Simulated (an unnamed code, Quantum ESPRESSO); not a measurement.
## Quantum ESPRESSO and the unnamed code on the carriers of BaO2

Wanted: the same band-edge quantities of BaO2 from two programs at one cell.

Program: Quantum ESPRESSO 7.5 and the unnamed code. Level of theory: DFT LDA, scalar-relativistic, plane waves, GBRV ultrasoft pseudopotentials, in the first sound run; inputs show where later runs differ. Results are calculated unless marked as measured.

## Step 1: Set-up

The structure is orthorhombic, space group Cmmm (No. 65). The conventional cell has a = 3.909 Å, b = 6.816 Å, c = 3.460 Å, α = 90.00°, β = 90.00°, γ = 90.00°. Ba has 12 O at 2.71 to 3.18 Å nearest. O has 1 O at 1.48 Å and 6 Ba at 2.71 to 3.18 Å nearest. Farther neighbours and most contacts between anions are not listed.

## Step 2: Ground state, Quantum ESPRESSO

The self-consistent density of the unstrained cell, on which its band runs build.

File scf.in:

```
 &control
    calculation='scf',
    prefix='x',
    outdir='./tmp',
    pseudo_dir='./pseudo',
    tprnfor=.true.,
    tstress=.true.,
 /
 &system
    ibrav=0,
    nat=3,
    ntyp=2,
    ecutwfc=45.0,
    ecutrho=270.0,
    occupations='fixed',
    nbnd=13,
 /
 &electrons
    conv_thr=1.0d-12,
    mixing_beta=0.7,
    electron_maxstep=100,
 /
ATOMIC_SPECIES
 Ba    137.3270  Ba.upf
 O      15.9990  O.upf
CELL_PARAMETERS angstrom
     1.954274262   -3.408227219    0.000000000
     1.954274262    3.408227219    0.000000000
     0.000000000    0.000000000    3.460118279
ATOMIC_POSITIONS crystal
 Ba     0.000000000   0.000000000   0.000000000
 O      0.391342786   0.608657214   0.500000000
 O      0.608657214   0.391342786   0.500000000
K_POINTS automatic
 8 8 6 0 0 0
```

Command:

```console
> OMP_NUM_THREADS=1 mpirun -n 4 pw.x -nk 4 -in scf.in > scf.out
```

The program printed:

```text
Program PWSCF v.7.5

     This program is part of the open-source Quantum ESPRESSO suite
     for quantum simulation of materials; please cite
         "P. Giannozzi et al., J. Phys.:Condens. Matter 21 395502 (2009);
         "P. Giannozzi et al., J. Phys.:Condens. Matter 29 465901 (2017);
         "P. Giannozzi et al., J. Chem. Phys. 152 154105 (2020);
     in publications or presentations arising from this work. More details at

     Message from routine setup:
     using ibrav=0 with symmetry is DISCOURAGED, use correct ibrav instead

     G-vector sticks info
     --------------------
     sticks:   dense  smooth     PW     G-vecs:    dense   smooth      PW
     Sum        1031     677    223                23345    12655    2369

     Using Slab Decomposition

     bravais-lattice index     =            0
     lattice parameter (alat)  =       7.4243  a.u.
     unit-cell volume          =     311.0510 (a.u.)^3
     number of atoms/cell      =            3
     number of atomic types    =            2
     number of electrons       =        22.00
     number of Kohn-Sham states=           13
     kinetic-energy cutoff     =      45.0000  Ry
     charge density cutoff     =     270.0000  Ry
     scf convergence threshold =      1.0E-12
     mixing beta               =       0.7000
     number of iterations used =            8  plain     mixing
     Exchange-correlation= SLA  PZ   NOGX NOGC
                           (   1   1   0   0   0   0   0)

     celldm(1)=   7.424291  celldm(2)=   0.000000  celldm(3)=   0.000000
     celldm(4)=   0.000000  celldm(5)=   0.000000  celldm(6)=   0.000000

     crystal axes: (cart. coord. in units of alat)
               a(1) = (   0.497427  -0.867506   0.000000 )
               a(2) = (   0.497427   0.867506   0.000000 )
               a(3) = (   0.000000   0.000000   0.880714 )

     reciprocal axes: (cart. coord. in units 2 pi/alat)
               b(1) = (  1.005173 -0.576365  0.000000 )
               b(2) = (  1.005173  0.576365 -0.000000 )
               b(3) = ( -0.000000  0.000000  1.135443 )

     PseudoPot. # 1 for Ba read from file:
     ./pseudo/Ba.upf
     Pseudo is Ultrasoft + core correction, Zval = 10.0
     Using radial grid of  907 points,  7 beta functions with:
                l(1) =   0
                l(2) =   0
                l(3) =   1
                l(4) =   1
                l(5) =   2
                l(6) =   2
                l(7) =   3
     Q(r) pseudized with  6 coefficients,  rinner =    1.700   1.700   1.700
                                                       1.700   1.700   1.700
                                                       1.700

     PseudoPot. # 2 for O  read from file:
     ./pseudo/O.upf
     Pseudo is Ultrasoft + core correction, Zval =  6.0
     Using radial grid of  737 points,  5 beta functions with:
                l(1) =   0
                l(2) =   0
                l(3) =   1
                l(4) =   1
                l(5) =   2
     Q(r) pseudized with  8 coefficients,  rinner =    0.900   0.900   0.900
                                                       0.900   0.900

     atomic species   valence    mass     pseudopotential
     Ba               10.00   137.32700     Ba( 1.00)
     O                 6.00    15.99900     O ( 1.00)

      8 Sym. Ops., with inversion, found

   Cartesian axes

     site n.     atom                  positions (alat units)
         1        Ba     tau(   1) = (   0.0000000   0.0000000   0.0000000  )
         2        O      tau(   2) = (   0.4974270   0.1885215   0.4403569  )
         3        O      tau(   3) = (   0.4974270  -0.1885215   0.4403569  )

     number of k points=    84
                       cart. coord. in units 2pi/alat
        k(    1) = (   0.0000000   0.0000000   0.0000000), wk =   0.0052083
        k(    2) = (   0.0000000   0.0000000   0.1892404), wk =   0.0104167
        k(    3) = (   0.0000000   0.0000000   0.3784809), wk =   0.0104167
        k(    4) = (   0.0000000   0.0000000  -0.5677213), wk =   0.0052083
        k(    5) = (   0.1256466   0.0720456   0.0000000), wk =   0.0208333
        k(    6) = (   0.1256466   0.0720456   0.1892404), wk =   0.0416667
        k(    7) = (   0.1256466   0.0720456   0.3784809), wk =   0.0416667
        k(    8) = (   0.1256466   0.0720456  -0.5677213), wk =   0.0208333
        k(    9) = (   0.2512931   0.1440913   0.0000000), wk =   0.0208333
        k(   10) = (   0.2512931   0.1440913   0.1892404), wk =   0.0416667
        k(   11) = (   0.2512931   0.1440913   0.3784809), wk =   0.0416667
        k(   12) = (   0.2512931   0.1440913  -0.5677213), wk =   0.0208333
        k(   13) = (   0.3769397   0.2161369   0.0000000), wk =   0.0208333
        k(   14) = (   0.3769397   0.2161369   0.1892404), wk =   0.0416667
        k(   15) = (   0.3769397   0.2161369   0.3784809), wk =   0.0416667
        k(   16) = (   0.3769397   0.2161369  -0.5677213), wk =   0.0208333
[...]
k(   77) = (   0.0000000  -0.4322738   0.0000000), wk =   0.0104167
        k(   78) = (   0.0000000  -0.4322738   0.1892404), wk =   0.0208333
        k(   79) = (   0.0000000  -0.4322738   0.3784809), wk =   0.0208333
        k(   80) = (   0.0000000  -0.4322738  -0.5677213), wk =   0.0104167
        k(   81) = (  -1.0051726   0.0000000   0.0000000), wk =   0.0052083
        k(   82) = (  -1.0051726   0.0000000   0.1892404), wk =   0.0104167
        k(   83) = (  -1.0051726   0.0000000   0.3784809), wk =   0.0104167
        k(   84) = (  -1.0051726   0.0000000  -0.5677213), wk =   0.0052083

     Dense  grid:    23345 G-vectors     FFT dimensions: (  40,  40,  36)

     Smooth grid:    12655 G-vectors     FFT dimensions: (  32,  32,  27)

     Check: negative core charge=   -0.000002

     Initial potential from superposition of free atoms

     starting charge      21.9873, renormalised to      22.0000

     negative rho (up, down):  9.724E-02 0.000E+00
     Starting wfcs are   21 randomized atomic wfcs

     per-process dynamical memory:    31.0 Mb

     Self-consistent Calculation

     iteration #  1     ecut=    45.00 Ry     beta= 0.70
     Davidson diagonalization with overlap
     ethr =  1.00E-02,  avg # of iterations =  2.0

     negative rho (up, down):  9.221E-02 0.000E+00

     total energy              =    -134.88898153 Ry
     estimated scf accuracy    <       0.35201364 Ry

     iteration #  2     ecut=    45.00 Ry     beta= 0.70
     Davidson diagonalization with overlap
     ethr =  1.60E-03,  avg # of iterations =  4.2

     negative rho (up, down):  8.973E-02 0.000E+00

     total energy              =    -134.93296536 Ry
[...]
6.4048   8.0205   8.6292  13.6258  14.7282

          k = 0.3769 0.2161-0.5677 (  1600 PWs)   bands (ev):

   -16.3956 -11.3806  -4.5890  -3.0050  -2.5488  -1.4077   3.7617   6.1380
     6.2266   7.7520   8.4409  13.8863  14.9300

          k =-0.5026-0.2882 0.0000 (  1584 PWs)   bands (ev):

[...]
k =-0.5026-0.2882 0.1892 (  1588 PWs)   bands (ev):

[...]
k =-0.5026-0.2882 0.3785 (  1586 PWs)   bands (ev):

[...]
k =-0.5026-0.2882-0.5677 (  1592 PWs)   bands (ev):

[...]
k = 0.2513 0.0000 0.0000 (  1578 PWs)   bands (ev):

[...]
k = 0.2513 0.0000 0.1892 (  1579 PWs)   bands (ev):

[...]
k = 0.2513 0.0000 0.3785 (  1586 PWs)   bands (ev):

[...]
k = 0.2513 0.0000-0.5677 (  1582 PWs)   bands (ev):

[...]
k = 0.3769 0.0720 0.0000 (  1572 PWs)   bands (ev):

[...]
k = 0.3769 0.0720-0.5677 (  1584 PWs)   bands (ev):

[...]
k = 0.5026 0.1441-0.5677 (  1598 PWs)   bands (ev):

[...]
k =-0.3769-0.3602 0.0000 (  1577 PWs)   bands (ev):

[...]
k =-0.3769-0.3602 0.1892 (  1584 PWs)   bands (ev):

[...]
k =-0.3769-0.3602 0.3785 (  1591 PWs)   bands (ev):

[...]
k =-0.3769-0.3602-0.5677 (  1602 PWs)   bands (ev):

[...]
k =-0.2513-0.2882 0.0000 (  1579 PWs)   bands (ev):

[...]
k =-0.2513-0.2882 0.1892 (  1579 PWs)   bands (ev):

[...]
k =-0.2513-0.2882 0.3785 (  1590 PWs)   bands (ev):

[...]
k =-0.2513-0.2882-0.5677 (  1588 PWs)   bands (ev):

[...]
k =-0.1256-0.2161 0.0000 (  1579 PWs)   bands (ev):

[...]
k =-0.1256-0.2161 0.1892 (  1583 PWs)   bands (ev):

[...]
k =-0.1256-0.2161 0.3785 (  1589 PWs)   bands (ev):

[...]
k =-0.1256-0.2161-0.5677 (  1574 PWs)   bands (ev):

[...]
k = 0.0000-0.1441 0.0000 (  1578 PWs)   bands (ev):

[...]
k = 0.0000-0.1441 0.1892 (  1579 PWs)   bands (ev):

[...]
k = 0.0000-0.1441 0.3785 (  1575 PWs)   bands (ev):

[...]
k = 0.0000-0.1441-0.5677 (  1560 PWs)   bands (ev):

[...]
k = 0.5026 0.0000 0.1892 (  1583 PWs)   bands (ev):

[...]
k = 0.5026 0.0000 0.3785 (  1587 PWs)   bands (ev):

[...]
k = 0.5026 0.0000-0.5677 (  1608 PWs)   bands (ev):

[...]
k = 0.6282 0.0720 0.0000 (  1588 PWs)   bands (ev):

[...]
k = 0.6282 0.0720 0.1892 (  1588 PWs)   bands (ev):

[...]
k = 0.6282 0.0720 0.3785 (  1585 PWs)   bands (ev):

[...]
k = 0.6282 0.0720-0.5677 (  1604 PWs)   bands (ev):

[...]
k =-0.2513-0.4323 0.0000 (  1579 PWs)   bands (ev):

[...]
k =-0.2513-0.4323 0.1892 (  1585 PWs)   bands (ev):

[...]
k =-0.2513-0.4323 0.3785 (  1588 PWs)   bands (ev):

[...]
k =-0.2513-0.4323-0.5677 (  1602 PWs)   bands (ev):

[...]
k =-0.1256-0.3602 0.0000 (  1577 PWs)   bands (ev):

[...]
k =-0.1256-0.3602 0.1892 (  1582 PWs)   bands (ev):

[...]
k =-0.1256-0.3602 0.3785 (  1587 PWs)   bands (ev):

[...]
k =-0.1256-0.3602-0.5677 (  1588 PWs)   bands (ev):

[...]
k = 0.0000-0.2882 0.0000 (  1580 PWs)   bands (ev):

[...]
k = 0.0000-0.2882 0.1892 (  1587 PWs)   bands (ev):

[...]
k = 0.0000-0.2882 0.3785 (  1588 PWs)   bands (ev):

[...]
k = 0.0000-0.2882-0.5677 (  1584 PWs)   bands (ev):

[...]
k = 0.7539 0.0000 0.0000 (  1590 PWs)   bands (ev):

[...]
k = 0.7539 0.0000 0.1892 (  1594 PWs)   bands (ev):

[...]
k = 0.7539 0.0000 0.3785 (  1592 PWs)   bands (ev):

[...]
k = 0.7539 0.0000-0.5677 (  1602 PWs)   bands (ev):

[...]
k =-0.1256-0.5043 0.0000 (  1575 PWs)   bands (ev):

[...]
k =-0.1256-0.5043 0.1892 (  1587 PWs)   bands (ev):

[...]
k =-0.1256-0.5043 0.3785 (  1591 PWs)   bands (ev):

[...]
k =-0.1256-0.5043-0.5677 (  1594 PWs)   bands (ev):

[...]
k = 0.0000-0.4323 0.0000 (  1576 PWs)   bands (ev):

   -16.7961 -11.0229  -5.5528  -2.0626  -1.4043  -1.1370   4.6121   5.9669
     5.9823   8.6928   9.2648  11.7039  13.4391

          k = 0.0000-0.4323 0.1892 (  1584 PWs)   bands (ev):

   -16.7069 -11.1054  -5.4265  -1.9107  -1.6542  -1.3801   4.6067   5.4984
     5.5264   8.6788   9.3193  12.5325  13.5696

          k = 0.0000-0.4323 0.3785 (  1591 PWs)   bands (ev):

   -16.5156 -11.2922  -5.1354  -2.1101  -1.8516  -1.5632   4.5861   4.5944
     4.7584   8.7160   9.4366  12.9023  15.0451

          k = 0.0000-0.4323-0.5677 (  1604 PWs)   bands (ev):

   -16.4123 -11.3978  -4.9620  -2.2271  -2.1879  -1.3589   4.1266   4.4187
     4.5927   8.7672   9.4988  12.7368  15.5928

          k =-1.0052 0.0000 0.0000 (  1582 PWs)   bands (ev):

   -16.7668 -11.0046  -5.7683  -2.1093  -1.3648  -1.1005   4.7446   5.9103
     5.9958   8.5262   9.5022  11.9486  13.2572

          k =-1.0052 0.0000 0.1892 (  1588 PWs)   bands (ev):

   -16.6795 -11.0811  -5.6273  -1.9553  -1.5771  -1.4473   4.7910   5.4314
     5.5258   8.5716   9.5481  12.9340  13.0595

          k =-1.0052 0.0000 0.3785 (  1590 PWs)   bands (ev):

   -16.4926 -11.2545  -5.2926  -2.0559  -2.0258  -1.6020   4.5021   4.7206
     4.8777   8.7418   9.6425  12.5132  15.0134

          k =-1.0052 0.0000-0.5677 (  1588 PWs)   bands (ev):

   -16.3920 -11.3528  -5.0836  -2.3377  -2.2704  -1.3935   4.0344   4.3850
     4.8968   8.8800   9.6911  12.1590  16.1137

     highest occupied, lowest unoccupied level (ev):     9.6911   11.3466

!    total energy              =    -135.03137125 Ry
     estimated scf accuracy    <          3.0E-15 Ry

     The total energy is the sum of the following terms:
     one-electron contribution =     -19.33225437 Ry
     hartree contribution      =      23.81137719 Ry
     xc contribution           =     -42.17245476 Ry
     ewald contribution        =     -97.33803931 Ry

     convergence has been achieved in  14 iterations

     negative rho (up, down):  8.786E-02 0.000E+00

     Forces acting on atoms (cartesian axes, Ry/au):

     atom    1 type  1   force =     0.00000000    0.00000000    0.00000000
     atom    2 type  2   force =    -0.00000000    0.00029752    0.00000000
     atom    3 type  2   force =     0.00000000   -0.00029752    0.00000000

     Total force =     0.000421     Total SCF correction =     0.000000

     Computing stress (Cartesian axis) and pressure

     negative rho (up, down):  8.786E-02 0.000E+00
          total   stress  (Ry/bohr**3)                   (kbar)     P=        0.58
   0.00000429   0.00000000   0.00000000            0.63        0.00        0.00
   0.00000000   0.00000248   0.00000000            0.00        0.37        0.00
   0.00000000   0.00000000   0.00000513            0.00        0.00        0.75

     Writing all to output data dir ./tmp/x.save/ :
     XML data file, charge density, pseudopotentials, collected wavefunctions

   JOB DONE.
```

Run time: 11 s. Hardware: 4 MPI ranks of Arm Neoverse V1, shared host; peak memory 0.09 GiB.

A gap read on the k-mesh alone can miss the band edges.

Numbers from this step:

- free energy: -1837.1954 eV
- energy per atom: -612.3985 eV
- volume per atom: 15.36 Å³
- pressure: 0.05833 GPa
- gap on the ground-state mesh: 1.655 eV

At this level the gap is 1.66 eV on the k-mesh of the self-consistent run, which can miss the band edges.

[end of part 1 of 4]

[Launcher and loader lines and one remark on files are left out of these logs.]

[Logs are printed without paths, hosts, clocks, repeated set-up lines and the standing remarks that a program may print on its own settings, such as how far it seeks lower states.]

[Hosts, paths, dates, database ids (printed as entryN), source tags and the programs' standing remarks are cut or masked in the printed files.]
